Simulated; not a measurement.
An input for the program (SnS2 (I-42d)):

```yaml
crystal:
  lattice:
    - [-2.9632485248, 2.9632485248, 4.9111193577]
    - [2.9632485248, -2.9632485248, 4.9111193577]
    - [2.9632485248, 2.9632485248, -4.9111193577]
  atoms:
    - { symbol: Sn, position: [0.75, 0.25, 0.5] }
    - { symbol: Sn, position: [0.0, 0.0, 0.0] }
    - { symbol: S, position: [0.875, 0.880262, 0.505262] }
    - { symbol: S, position: [0.119738, 0.625, 0.994738] }
    - { symbol: S, position: [0.375, 0.369738, 0.494738] }
    - { symbol: S, position: [0.630262, 0.125, 0.005262] }
kpoints:
  mp_grid: { grid: [4, 4, 4] }
hamiltonian:
  xc: lda
  pseudopotentials: { kind: paw, source: dft }
scf:
  occupations: { method: fixed }
gw:
  n_empty_bands: 476
  ecut_chi: 114
  qp_bands: [v2, c2]
  qp_kpoints: band_edges
  screening: { model: contour_deformation }
```

```sh
dft run input.yaml --threads 2 --pin off --max-ram 73728MiB --backend cuda --events-out ev --progress --plain --runs-dir out --devices 1 --max-vram 13GiB
```

**Question.** How long will it take on 1 × NVIDIA H100 80GB HBM3 (shared by 6 runs) with 2 threads of AMD EPYC 7R13 (Zen 3), shared host, and how much memory?

It took 83 s; on shared hardware allow 41 s to 2.8 min. Peak host memory was 2.5 GiB. The sizes that set the cost: 6341 plane waves a state, 13 irreducible k points, 510 bands summed, 485 plane waves in the screening and 9 SCF cycles.

The screening grows as filled bands × empty bands × pairs of k points, times the square of the screening basis for the matrix.

[Paths, hosts, dates, memory and timing lines, banners, echoed tables and standing remarks are left out of the program output.]

[Logs are printed without paths, hosts, clocks, repeated set-up lines and the standing remarks that a program may print on its own settings, such as how far it seeks lower states.]

[Runs of the session that timed out or met a known fault of the program may be left out.]

[Cells called generated may have been cut or substituted from an entry of the Crystallography Open Database or the Materials Project.]

[Hosts, paths, dates, database ids (printed as entryN), source tags and the programs' standing remarks are cut or masked in the printed files.]
